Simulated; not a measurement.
# YB4Mo (Pbam) (144 atoms): a short ab initio trajectory

Aim: follow YB4Mo (Pbam) (144 atoms) for a short time with forces from DFT, then look at structure and electrons in the last frame.

Calculated with an electronic-structure code; Kohn-Sham DFT, LDA, PAW (set soft_2), plane waves.

Most raw output is cut from this account.

## 1. Starting point

The cell holds 144 atoms: 24 Y, 96 B and 24 Mo. Cell: a = 12.032 Å, b = 11.650 Å, c = 10.794 Å, α = 90.0°, β = 90.0°, γ = 90.0°. It derives from YB4Mo (Pbam), repeated 2×1×3. YB4Mo, space group Pbam, structure from the Crystallography Open Database, 2 x 1 x 3 conventional cells; positions as listed.

What the set-up can't give: Only the Γ point is sampled, in a cell whose shortest periodic width is 11 Å.

## 2. Single point at the start

The forces at the start show how far the geometry lies from a minimum of this functional.

The input, input.yaml:

```yaml
crystal:
  lattice:
    - [12.032, 0.0, 0.0]
    - [0.0, 11.65, 0.0]
    - [0.0, 0.0, 10.794]
  atoms:
    - { symbol: "Y", position: [0.0645, 0.15, 0.0] }
    - { symbol: "Y", position: [0.4355, 0.85, 0.0] }
    - { symbol: "Y", position: [0.1855, 0.65, 0.0] }
    - { symbol: "Y", position: [0.3145, 0.35, 0.0] }
    - { symbol: B, position: [0.17, 0.465, 0.16667] }
    - { symbol: B, position: [0.33, 0.535, 0.16667] }
    - { symbol: B, position: [0.08, 0.965, 0.16667] }
    - { symbol: B, position: [0.42, 0.035, 0.16667] }
    - { symbol: B, position: [0.14, 0.315, 0.16667] }
    - { symbol: B, position: [0.36, 0.685, 0.16667] }
    - { symbol: B, position: [0.11, 0.815, 0.16667] }
    - { symbol: B, position: [0.39, 0.185, 0.16667] }
    - { symbol: B, position: [0.2425, 0.18, 0.16667] }
    - { symbol: B, position: [0.2575, 0.82, 0.16667] }
    - { symbol: B, position: [0.0075, 0.68, 0.16667] }
    - { symbol: B, position: [0.4925, 0.32, 0.16667] }
    - { symbol: B, position: [0.1925, 0.05, 0.16667] }
    - { symbol: B, position: [0.3075, 0.95, 0.16667] }
    - { symbol: B, position: [0.0575, 0.55, 0.16667] }
    - { symbol: B, position: [0.4425, 0.45, 0.16667] }
    - { symbol: Mo, position: [0.0655, 0.416, 0.0] }
    - { symbol: Mo, position: [0.4345, 0.584, 0.0] }
    - { symbol: Mo, position: [0.1845, 0.916, 0.0] }
    - { symbol: Mo, position: [0.3155, 0.084, 0.0] }
    - { symbol: "Y", position: [0.0645, 0.15, 0.33333] }
    - { symbol: "Y", position: [0.4355, 0.85, 0.33333] }
    - { symbol: "Y", position: [0.1855, 0.65, 0.33333] }
    - { symbol: "Y", position: [0.3145, 0.35, 0.33333] }
    - { symbol: B, position: [0.17, 0.465, 0.5] }
    - { symbol: B, position: [0.33, 0.535, 0.5] }
    - { symbol: B, position: [0.08, 0.965, 0.5] }
    - { symbol: B, position: [0.42, 0.035, 0.5] }
    [... 106 atom lines left out ...]
    - { symbol: B, position: [0.5575, 0.55, 0.83333] }
    - { symbol: B, position: [0.9425, 0.45, 0.83333] }
    - { symbol: Mo, position: [0.5655, 0.416, 0.66667] }
    - { symbol: Mo, position: [0.9345, 0.584, 0.66667] }
    - { symbol: Mo, position: [0.6845, 0.916, 0.66667] }
    - { symbol: Mo, position: [0.8155, 0.084, 0.66667] }
kpoints:
  mp_grid: { grid: [1, 1, 1] }
hamiltonian:
  xc: lda
scf:
  occupations: { method: fermi_dirac, width: 0.025 }
output:
  forces: true
```

Run with:

```
$ dft run input.yaml --threads 4 --pin off --max-ram 8192MiB --backend cpu --events-out ev --progress --plain --runs-dir out
```

The job ended after 20 s (4 threads of Arm Neoverse V1, shared host; peak memory 2.3 GiB; 76 s of CPU time).

The program notes that positions were snapped to a detected symmetry.

Read from the output:

| Quantity | Value |
| --- | --- |
| free energy | -220583.0173 eV |
| free energy per atom | -1531.8265 eV/atom |
| SCF cycles | 6 |
| r.m.s. force component | 1.121 eV/Å |
| longest force | 3.487 eV/Å |
| Fermi energy | 14.46 eV |

The r.m.s. force component of 1.1 eV/Å sets the starting point.

Length of the force by element:

```
element  coordination  atoms  mean length of the force (eV/Å)  spread  least   most
      B           all     96                             2.06    1.11  0.560   3.49
     Mo           all     24                            0.775       0  0.775  0.775
      Y           all     24                            0.354       0  0.354  0.354
```

## 3. Dynamics started at 300 K

Without a thermostat the total energy must stay constant, which tests forces and time step. The time step is 1.0 fs.

Edit input.yaml of step 2 so:

```diff
@@ -15 +15,8 @@
   forces: true
+md:
+  timestep: 1.0
+  n_steps: 134
+  ensemble: nve
+  temperature: 300
+  initial_velocities: maxwell_boltzmann
+  seed: 5501
```

Run time: 33 min. Hardware: 4 threads; peak memory 2.5 GiB.

The program notes that it switched symmetry off.

The trajectory, sampled:

```
time (fs)  T (K)  potential (meV/atom)  conserved (meV/atom)
      0.0    300                   0.0                  0.00
      9.0    744                 -57.2                 -0.27
     18.0    400                 -13.0                 -0.12
     27.0    533                 -30.1                 -0.24
     36.0    628                 -42.3                 -0.22
     45.0    221                  10.2                  0.00
     54.0    758                 -59.2                 -0.36
     63.0    352                  -6.7                  0.00
     71.0    594                 -38.0                 -0.26
     80.0    552                 -32.5                 -0.16
     89.0    473                 -22.3                 -0.10
     98.0    669                 -47.7                 -0.28
    107.0    396                 -12.3                 -0.06
    116.0    615                 -40.7                 -0.23
    125.0    389                 -11.5                 -0.11
    134.0    546                 -31.8                 -0.21
```

Mean square displacement from the first frame to the last: Y 0.0088 Å², B 0.011 Å², Mo 0.0026 Å².

The mean square displacement by time lag:

```
time lag (fs)   B (Å²)  Mo (Å²)   Y (Å²)
          1.0   1.6e-4   5.1e-6   5.2e-6
          3.0  0.00140   4.6e-5   4.6e-5
          6.0  0.00539   1.8e-4   1.8e-4
          9.0   0.0113   4.0e-4   4.1e-4
         12.0   0.0182   6.9e-4   7.2e-4
         14.0   0.0226   9.2e-4   9.7e-4
         17.0   0.0283  0.00131  0.00140
         20.0   0.0320  0.00176  0.00191
         23.0   0.0331  0.00225  0.00248
         25.0   0.0324  0.00260  0.00288
         28.0   0.0296  0.00314  0.00354
         31.0   0.0252  0.00370  0.00424
         34.0   0.0203  0.00427  0.00497
         36.0   0.0170  0.00464  0.00547
         39.0   0.0130  0.00520  0.00625
         42.0   0.0105  0.00574  0.00703
         45.0  0.00990  0.00626  0.00782
         47.0   0.0107  0.00659  0.00834
         50.0   0.0133  0.00705  0.00911
         53.0   0.0173  0.00746  0.00986
         56.0   0.0217  0.00781   0.0106
         58.0   0.0244  0.00801   0.0110
         61.0   0.0274  0.00825   0.0117
         64.0   0.0286  0.00842   0.0123
         67.0   0.0278  0.00854   0.0128
```

Over the second half of 134 fs the temperature averages 521 K with swings of 92 K r.m.s. The conserved energy stays within 0.46 meV/atom, peak to peak. From first frame to last B has the largest mean square displacement, 0.011 Å² at the end; the farthest move is 0.20 Å. The mean temperature of 521 K lies well off the 300 K of the input: without a thermostat, the energy that the start releases heats the cell. The run spans 0.13 ps, too short for its means to be equilibrium values.

## 4. Structure statistics late in the run

The g(r) is a mean over the second half; what follows it is taken at the last frame.

Bonds before and after, by the cutoffs listed below:

```
pair  bonds before  bonds after  mean before (Å)  mean after (Å)  spread before (Å)  spread after (Å)
B-Mo           240          240            2.327           2.338              0.043             0.050
 B-Y           336          336            2.786           2.780              0.062             0.073
```

Density 6.01 g/cm³, 10.51 Å³ an atom.

Mean of 15 frames. Pair distribution functions g(r), in bins of 0.2 Å:

```
r (Å)  total   B-B  B-Mo   B-Y  Mo-Mo  Mo-Y   Y-Y
 1.50   0.05  0.11  0.00  0.00   0.00  0.00  0.00
 1.70   1.34  3.01  0.00  0.00   0.00  0.00  0.00
 1.90   1.08  2.42  0.00  0.00   0.00  0.00  0.00
 2.10   0.12  0.26  0.01  0.00   0.00  0.00  0.00
 2.30   1.87  0.00  8.38  0.00   0.17  0.00  0.00
 2.50   0.81  0.00  2.84  0.28   3.94  0.00  0.00
 2.70   1.89  0.31  0.00  7.88   0.00  0.00  0.00
 2.90   1.34  1.29  0.00  3.39   0.00  0.29  0.00
 3.10   0.93  0.85  0.00  0.00   0.00  9.75  0.00
 3.30   0.56  1.21  0.00  0.00   0.00  0.35  0.00
 3.50   0.47  0.76  0.06  0.00   2.21  0.00  2.18
 3.70   0.95  0.50  2.50  0.00   1.67  0.00  4.50
 3.90   1.00  1.18  1.82  0.00   0.00  0.00  2.41
 4.10   1.23  2.18  0.01  1.16   0.00  0.00  0.00
 4.30   0.99  0.32  0.46  3.08   2.14  0.00  0.00
 4.50   0.59  0.93  0.20  0.55   0.49  0.00  0.00
 4.70   1.36  2.09  0.06  0.03   0.02  7.53  0.00
 4.90   1.56  1.67  1.68  1.30   3.02  1.33  0.00
 5.10   0.82  0.27  2.24  0.69   0.09  0.12  1.24
 5.30   0.48  0.51  0.19  0.00   0.00  1.70  4.24
 5.50   1.02  1.06  2.08  0.39   0.00  0.00  0.02
 5.70   1.40  0.79  1.41  3.22   0.00  0.00  0.70
 5.90   1.21  1.85  0.05  1.41   1.11  0.00  0.87
 6.10   0.92  1.08  0.29  0.73   5.71  0.00  1.96
 6.30   0.68  0.36  1.67  0.21   0.03  1.82  0.00
 6.50   0.78  0.25  1.92  0.94   0.00  0.65  0.00
 6.70   1.06  0.82  0.61  2.02   0.00  1.52  0.79
 6.90   0.84  1.23  0.09  0.63   1.76  0.67  1.77
```

Bonds by pair of elements; cutoffs follow the first minimum of g(r), held within bounds set by covalent radii, and pairs that aren't listed don't count as bonded:

```
pair A-B  cutoff (Å)  bonds  mean length (Å)  spread (Å)  shortest (Å)  B about A  A about B
     B-B        2.05    143             1.80       0.098          1.61       2.98       2.98
    B-Mo        2.88    240             2.34        0.05          2.22        2.5         10
     B-Y        3.27    336             2.78       0.073          2.61        3.5         14
```

The cutoff for B-B falls short of the minimum of g(r), so counts run low and odd coordinations can be artefacts.

How many atoms have how many bonded neighbours:

```
element  mean  8   9  10  14
      B  8.98  2  94   0   0
     Mo    10  0   0  24   0
      Y    14  0   0   0  24
```

Bond length by coordination (bonds to H left out):

```
element  coordination  atoms  mean bond length (Å)
      B             8      2                  2.40
      B             9     94                  2.33
```

For some of the pairs, g(r) has its first main peak near 1.78 Å (B-B), 2.35 Å (B-Mo), 2.77 Å (B-Y), 2.50 Å (Mo-Mo), 3.10 Å (Mo-Y) and 3.76 Å (Y-Y).

## 5. Single point at the last frame

The last frame is solved once more, with the analyses that the dynamics left out.

The input, input.yaml:

```yaml
crystal:
  lattice:
    - [12.032, 0.0, 0.0]
    - [0.0, 11.65, 0.0]
    - [0.0, 0.0, 10.794]
  atoms:
    - { symbol: "Y", position: [0.06367, 0.15606, 0.00073] }
    - { symbol: "Y", position: [0.43768, 0.84671, 0.99541] }
    - { symbol: "Y", position: [0.18593, 0.65376, 0.00461] }
    - { symbol: "Y", position: [0.3053, 0.34868, 0.00687] }
    - { symbol: B, position: [0.17308, 0.46253, 0.16601] }
    - { symbol: B, position: [0.32515, 0.53833, 0.16678] }
    - { symbol: B, position: [0.07184, 0.96432, 0.16799] }
    - { symbol: B, position: [0.42951, 0.03603, 0.16655] }
    - { symbol: B, position: [0.14138, 0.31978, 0.17174] }
    - { symbol: B, position: [0.3556, 0.68128, 0.16175] }
    - { symbol: B, position: [0.10745, 0.82055, 0.16705] }
    - { symbol: B, position: [0.38994, 0.18068, 0.1708] }
    - { symbol: B, position: [0.24062, 0.18999, 0.1672] }
    - { symbol: B, position: [0.26033, 0.81166, 0.16864] }
    - { symbol: B, position: [0.00884, 0.68983, 0.171] }
    - { symbol: B, position: [0.49053, 0.31256, 0.16883] }
    - { symbol: B, position: [0.20071, 0.04947, 0.16774] }
    - { symbol: B, position: [0.29876, 0.95156, 0.16651] }
    - { symbol: B, position: [0.04499, 0.5506, 0.1629] }
    - { symbol: B, position: [0.44711, 0.44997, 0.16402] }
    - { symbol: Mo, position: [0.06266, 0.4162, 0.0003] }
    - { symbol: Mo, position: [0.43487, 0.58154, 0.99763] }
    - { symbol: Mo, position: [0.18706, 0.91671, 0.99812] }
    - { symbol: Mo, position: [0.31432, 0.08307, 0.99978] }
    - { symbol: "Y", position: [0.0619, 0.14556, 0.34505] }
    - { symbol: "Y", position: [0.44321, 0.84492, 0.33125] }
    - { symbol: "Y", position: [0.18925, 0.64834, 0.3293] }
    - { symbol: "Y", position: [0.30737, 0.35589, 0.33211] }
    - { symbol: B, position: [0.17302, 0.46608, 0.49913] }
    - { symbol: B, position: [0.32142, 0.53595, 0.50019] }
    - { symbol: B, position: [0.06771, 0.95807, 0.49909] }
    - { symbol: B, position: [0.42529, 0.0331, 0.49787] }
    [... 106 atom lines left out ...]
    - { symbol: B, position: [0.55167, 0.55076, 0.8366] }
    - { symbol: B, position: [0.94795, 0.45641, 0.83131] }
    - { symbol: Mo, position: [0.56341, 0.41771, 0.6688] }
    - { symbol: Mo, position: [0.93475, 0.5882, 0.66401] }
    - { symbol: Mo, position: [0.68791, 0.916, 0.67032] }
    - { symbol: Mo, position: [0.81298, 0.08477, 0.66785] }
kpoints:
  mp_grid: { grid: [1, 1, 1] }
hamiltonian:
  xc: lda
scf:
  occupations: { method: fermi_dirac, width: 0.025 }
output:
  forces: true
  stress: true
  populations: true
  dos:
    method: { smearing: { sigma: 0.08 } }
    de: 0.1
    projected: { site_lists: { B: [B], Mo: [Mo], "Y": ["Y"] } }
  eigenvalues: true
  write_density: true
  write_potential: true
  volumetric_format: npy
```

The job ended after 44 s (4 threads; peak memory 2.4 GiB; 2.8 min of CPU time).

Read from the output:

- free energy: -220587.5925 eV
- free energy per atom: -1531.8583 eV/atom
- SCF cycles: 7
- pressure: -3.351 GPa
- r.m.s. force component: 0.9767 eV/Å
- longest force: 3.238 eV/Å
- Fermi energy: 14.51 eV
- levels partly filled by over 2 per cent: 4
- spilling of the projection: 0.001935

Length of the force by element:

```
element  coordination  atoms  mean length of the force (eV/Å)  spread  least  most
      B           all     96                              1.8   0.653   0.49  3.24
     Mo           all     24                             1.17   0.618  0.240  2.38
      Y           all     24                            0.805   0.324  0.145  1.49
```

Löwdin charges by element (they lack the spilled electrons, 0.012 e an atom on average):

```
element  coordination  atoms  mean charge (e)  spread   least    most
      B           all     96           -0.325   0.015  -0.351  -0.291
     Mo           all     24            0.651  0.0078   0.634   0.662
      Y           all     24            0.719  0.0075   0.707   0.739
```

Density of states as counts of states in windows of 1 eV (from the Fermi level), total and the larger projections:

```
from (eV)  to (eV)  total   B p  Mo d   Y d   B s
      -14      -13    0.0   0.0   0.0   0.0   0.0
      -13      -12    8.0   1.7   0.6   0.1   3.3
      -12      -11   19.0   4.4   1.0   0.8   9.6
      -11      -10   17.0   5.4   1.2   1.1   7.1
      -10       -9   27.7   8.0   4.4   2.0  11.2
       -9       -8   28.3  10.2   4.4   2.2   9.9
       -8       -7   21.8   9.6   3.0   0.9   7.3
       -7       -6   16.4   9.1   1.9   1.3   3.5
       -6       -5   69.1  39.4  12.1   5.1   8.2
       -5       -4   48.0  26.8  13.3   3.1   1.9
       -4       -3   74.6  41.1  20.2   8.4   1.8
       -3       -2   77.1  43.2  21.2   8.7   1.6
       -2       -1   63.2  31.7  18.0  10.1   1.5
       -1        0   33.3   7.9  18.6   5.1   0.7
        0        1   32.8   8.0  18.4   4.9   0.6
        1        2   49.3  12.4  23.2  11.5   0.9
        2        3   42.4  12.2  15.3  12.6   1.0
        3        4   43.7  11.2  13.2  15.6   2.0
        4        5   91.2  17.9  14.6  47.5   6.4
```

The curve was stored every 0.10 eV, coarse against its broadening of 0.08 eV, so these counts are rough.

Between -26 and -14 eV lie 144 more states.

The stored curve holds about 647 of the 888 electrons; the rest, give or take the few that broadening carries across the Fermi level, lie in deeper levels below its range.

[end of part 1 of 2]

[Logs are printed without paths, hosts, clocks, repeated set-up lines and the standing remarks that a program may print on its own settings, such as how far it seeks lower states.]

[Hosts, paths, dates, database ids (printed as entryN), source tags and the programs' standing remarks are cut or masked in the printed files.]
